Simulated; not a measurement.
# Cr2HgS4: which magnetic order is lowest, part 2 of 2

Wanted: the moments of Cr2HgS4 and the energy of each order that was tried.

Plane-wave spin-polarised DFT; first run at PBE with U = 3.5 eV on Cr d; each input names its own settings.

So far, largest site moment (μB): step 2 (run 1 (ferro ++++)) 2.96; step 3 (run 2 (antiferro ++−−)) 2.89.

## Step 4: Order 3, typed as ferri +++−

Level of this step: PBE with U = 3.5 eV on Cr d; plane-wave spin-polarised DFT, collinear, default PAW files, self-consistent single point.

A self-consistent run from these starting moments shows which magnetic state they lead to.

To compare like with like, the orbital state of the lowest run so far is carried over.

input.yaml reads:

```yaml
crystal:
  lattice:
    - [0.0, 5.15024556, 5.15024556]
    - [5.15024556, 0.0, 5.15024556]
    - [5.15024556, 5.15024556, 0.0]
  atoms:
    - { symbol: Cr, position: [0.125, 0.125, 0.125], spin: 3.0 }
    - { symbol: Cr, position: [0.625, 0.125, 0.125], spin: 3.0 }
    - { symbol: Cr, position: [0.125, 0.125, 0.625], spin: 3.0 }
    - { symbol: Cr, position: [0.125, 0.625, 0.125], spin: -3.0 }
    - { symbol: Hg, position: [0.5, 0.5, 0.5] }
    - { symbol: Hg, position: [0.75, 0.75, 0.75] }
    - { symbol: S, position: [0.89092551, 0.32722347, 0.89092551] }
    - { symbol: S, position: [0.35907449, 0.35907449, 0.92277653] }
    - { symbol: S, position: [0.35907449, 0.35907449, 0.35907449] }
    - { symbol: S, position: [0.92277653, 0.35907449, 0.35907449] }
    - { symbol: S, position: [0.89092551, 0.89092551, 0.89092551] }
    - { symbol: S, position: [0.32722347, 0.89092551, 0.89092551] }
    - { symbol: S, position: [0.35907449, 0.92277653, 0.35907449] }
    - { symbol: S, position: [0.89092551, 0.89092551, 0.32722347] }
magnetization:
  spin_polarized: true
kpoints:
  mp_grid: { grid: [6, 6, 6] }
hamiltonian:
  xc: pbe
  hubbard:
    occupation_matrices:
      a0_more:
        matrix:
          - [0.5205, 0.0019, 0.0019, 0.0, 0.0038]
          - [0.0019, 0.9849, -0.0021, 0.0033, 0.0021]
          - [0.0019, -0.0021, 0.9849, -0.0033, 0.0021]
          - [0.0, 0.0033, -0.0033, 0.5205, 0.0]
          - [0.0038, 0.0021, 0.0021, 0.0, 0.9849]
      a0_less:
        matrix:
          - [0.2517, -0.0037, -0.0037, 0.0, -0.0074]
          - [-0.0037, 0.0536, 0.0021, -0.0064, -0.0021]
          - [-0.0037, 0.0021, 0.0536, 0.0064, -0.0021]
          - [0.0, -0.0064, 0.0064, 0.2517, 0.0]
          - [-0.0074, -0.0021, -0.0021, 0.0, 0.0536]
      a1_more:
        matrix:
          - [0.5205, -0.0019, 0.0019, 0.0, -0.0038]
          - [-0.0019, 0.9849, 0.0021, -0.0033, 0.0021]
          - [0.0019, 0.0021, 0.9849, -0.0033, -0.0021]
          - [0.0, -0.0033, -0.0033, 0.5205, 0.0]
          - [-0.0038, 0.0021, -0.0021, 0.0, 0.9849]
      a1_less:
        matrix:
          - [0.2517, 0.0037, -0.0037, 0.0, 0.0074]
          - [0.0037, 0.0536, -0.0021, 0.0064, -0.0021]
          - [-0.0037, -0.0021, 0.0536, 0.0064, 0.0021]
          - [0.0, 0.0064, 0.0064, 0.2517, 0.0]
          - [0.0074, -0.0021, 0.0021, 0.0, 0.0536]
      a2_more:
        matrix:
          - [0.5205, -0.0019, -0.0019, 0.0, 0.0038]
          - [-0.0019, 0.9849, -0.0021, -0.0033, -0.0021]
          - [-0.0019, -0.0021, 0.9849, 0.0033, -0.0021]
          - [0.0, -0.0033, 0.0033, 0.5205, 0.0]
          - [0.0038, -0.0021, -0.0021, 0.0, 0.9849]
      a2_less:
        matrix:
          - [0.2517, 0.0037, 0.0037, 0.0, -0.0074]
          - [0.0037, 0.0536, 0.0021, 0.0064, 0.0021]
          - [0.0037, 0.0021, 0.0536, -0.0064, 0.0021]
          - [0.0, 0.0064, -0.0064, 0.2517, 0.0]
          - [-0.0074, 0.0021, 0.0021, 0.0, 0.0536]
      a3_more:
        matrix:
          - [0.5205, 0.0019, -0.0019, 0.0, -0.0038]
          - [0.0019, 0.9849, 0.0021, 0.0033, -0.0021]
          - [-0.0019, 0.0021, 0.9849, 0.0033, 0.0021]
          - [0.0, 0.0033, 0.0033, 0.5205, 0.0]
          - [-0.0038, -0.0021, 0.0021, 0.0, 0.9849]
      a3_less:
        matrix:
          - [0.2517, -0.0037, 0.0037, 0.0, 0.0074]
          - [-0.0037, 0.0536, -0.0021, -0.0064, 0.0021]
          - [0.0037, -0.0021, 0.0536, -0.0064, -0.0021]
          - [0.0, -0.0064, -0.0064, 0.2517, 0.0]
          - [0.0074, 0.0021, -0.0021, 0.0, 0.0536]
    sites:
      - { site: 0, l: d, u_eff: 3.5, starting_ns: [{ spin: up, occupation_matrix: a0_more }, { spin: down, occupation_matrix: a0_less }] }
      - { site: 1, l: d, u_eff: 3.5, starting_ns: [{ spin: up, occupation_matrix: a1_more }, { spin: down, occupation_matrix: a1_less }] }
      - { site: 2, l: d, u_eff: 3.5, starting_ns: [{ spin: up, occupation_matrix: a2_more }, { spin: down, occupation_matrix: a2_less }] }
      - { site: 3, l: d, u_eff: 3.5, starting_ns: [{ spin: up, occupation_matrix: a3_less }, { spin: down, occupation_matrix: a3_more }] }
scf:
  occupations: { method: fermi_dirac, width: 0.1 }
  lower_state_search: "off"
checkpoint:
  write: ground.run
  compress: false
  write_wavefunctions: false
  write_every: 100000
```

Run with:

```
> dft run input.yaml --threads 4 --pin off --max-ram 15360MiB --backend cpu --events-out ev --progress --plain --runs-dir out
```

Numbers of over 12 decimals in the logs are rounded to 6 here.

What it wrote:

```text
[...]
Crystal: 14 atoms, lattice volume = 273.221 Å³
Basis set: ecut = 420 eV, 5329 PW (Γ)
Bands: 94, of which v1, the nominal top of the filled ones, is band 72 counted from 1 (71 counted from 0)
Symmetry: 4 space group operations
k-points: 68 of 216
[...]
Starting moments: Σ|m| = 12 μB on 4 of 14 sites
[...]
Free energy (F): -48354.277500 eV
[...]
Internal energy: -48354.274671 eV  (E = F + TS)
E sigma→0 (E₀):  -48354.276086 eV
Entropy (-TS):   -0.002829 eV (-0.202 meV/atom)
Fermi energy:    9.138922 eV
[...]
--- Specified on-site occupations, and those of the state reported ---
  electrons in the specified blocks: 18.6396 specified, 18.6200 found
[...]
Occupation matrices written to <dir>
[key lines of the parts left out:]
SCF converged after 19 iterations
Magnetization: 6.0005 μB (75.0002 up, 68.9998 down)
```

Run time: 2.2 min. Hardware: 4 threads of Arm Neoverse V1, shared host; peak memory 3 GiB.

Site moment by atom:

```csv
atom,site moment (μB)
Cr1,2.92
Cr2,2.92
Cr3,2.92
Cr4,-2.86
Hg5,0.00
Hg6,0.00
S7,-0.15
S8,-0.05
S9,-0.05
S10,-0.05
S11,-0.05
S12,-0.05
S13,-0.15
S14,-0.05
```

The run ends ferrimagnetic, with moments up to 2.92 μB, 13.5 meV an atom above the first run in free energy.

## Step 5: Ranking

Lowest of the starts tried; no proof of the ground state. Ranking, by row:

```csv
typed order,final state,order kept,energy over the lowest (meV an atom),energy (meV a magnetic atom),largest moment (μB),net moment (μB a cell),atoms
ferro ++++,ferromagnetic,yes,0,0,2.957,12,14
ferri +++-,ferrimagnetic,yes,13.47,47.15,2.924,6,14
antiferro ++--,antiferromagnetic,yes,17.93,62.77,2.891,0,14
```

## Step 6: Check by the couplings

Couplings from a run on the lowest state (constrained moments), for some of the shells:

```csv
pair,distance (Å),mean J (meV),range within the shell (meV)
Cr–Cr,3.64,8.24,0
Cr–Cr,6.31,-0.0211,0
Cr–Cr,7.28,-0.412,0.014
Cr–Cr,8.14,0.0500,0
Cr–Cr,9.64,3.0e-4,0
```

With E = −Σ J e·e over ordered pairs, summed pair by pair out to 10.30 Å, the orders cost (meV a magnetic atom):

```csv
typed order,self-consistent,from the couplings
ferro ++++,0.0,0.0
ferri +++-,47.1,49.8
antiferro ++--,62.8,66.4
```

## Step 7: Results

| Property | Result |
| --- | --- |
| lowest state found | ferromagnetic (typed ferro ++++) |
| largest site moment in that state | 2.96 μB |
| net moment a cell in that state | 12 μB |
| next state | ferrimagnetic, 47.1 meV a magnetic atom higher |

Of the runs that finished, the ferromagnetic state from the start «ferro ++++» lies lowest, with moments up to 2.96 μB, 47 meV a magnetic atom below the next, a ferrimagnetic state. The moments on Cr change by no more than 4 % between the orders, so they keep their size. The couplings rank the orders as the self-consistent runs do; the largest miss is 3.65 meV, on an order at 62.8 meV.

To bear in mind: Only the starts of this study were tried, which is no proof of the ground state: further patterns and wavevectors are not in the ranking. The cell is a computed entry of a database, at its computed volume; whether it is the phase that this substance takes at low temperature was not checked, so the results belong to this structure alone.

[Logs and program files are shortened in this print: banners, set-up blocks, solver, clock and traceback lines can be left out without a mark of their own.]

[Logs are printed without paths, hosts, clocks, repeated set-up lines and the standing remarks that a program may print on its own settings, such as how far it seeks lower states.]

[Hosts, paths, dates, database ids (printed as entryN), source tags and the programs' standing remarks are cut or masked in the printed files.]

[Where a cell is said to come from a database of computed structures, the database is the Materials Project.]
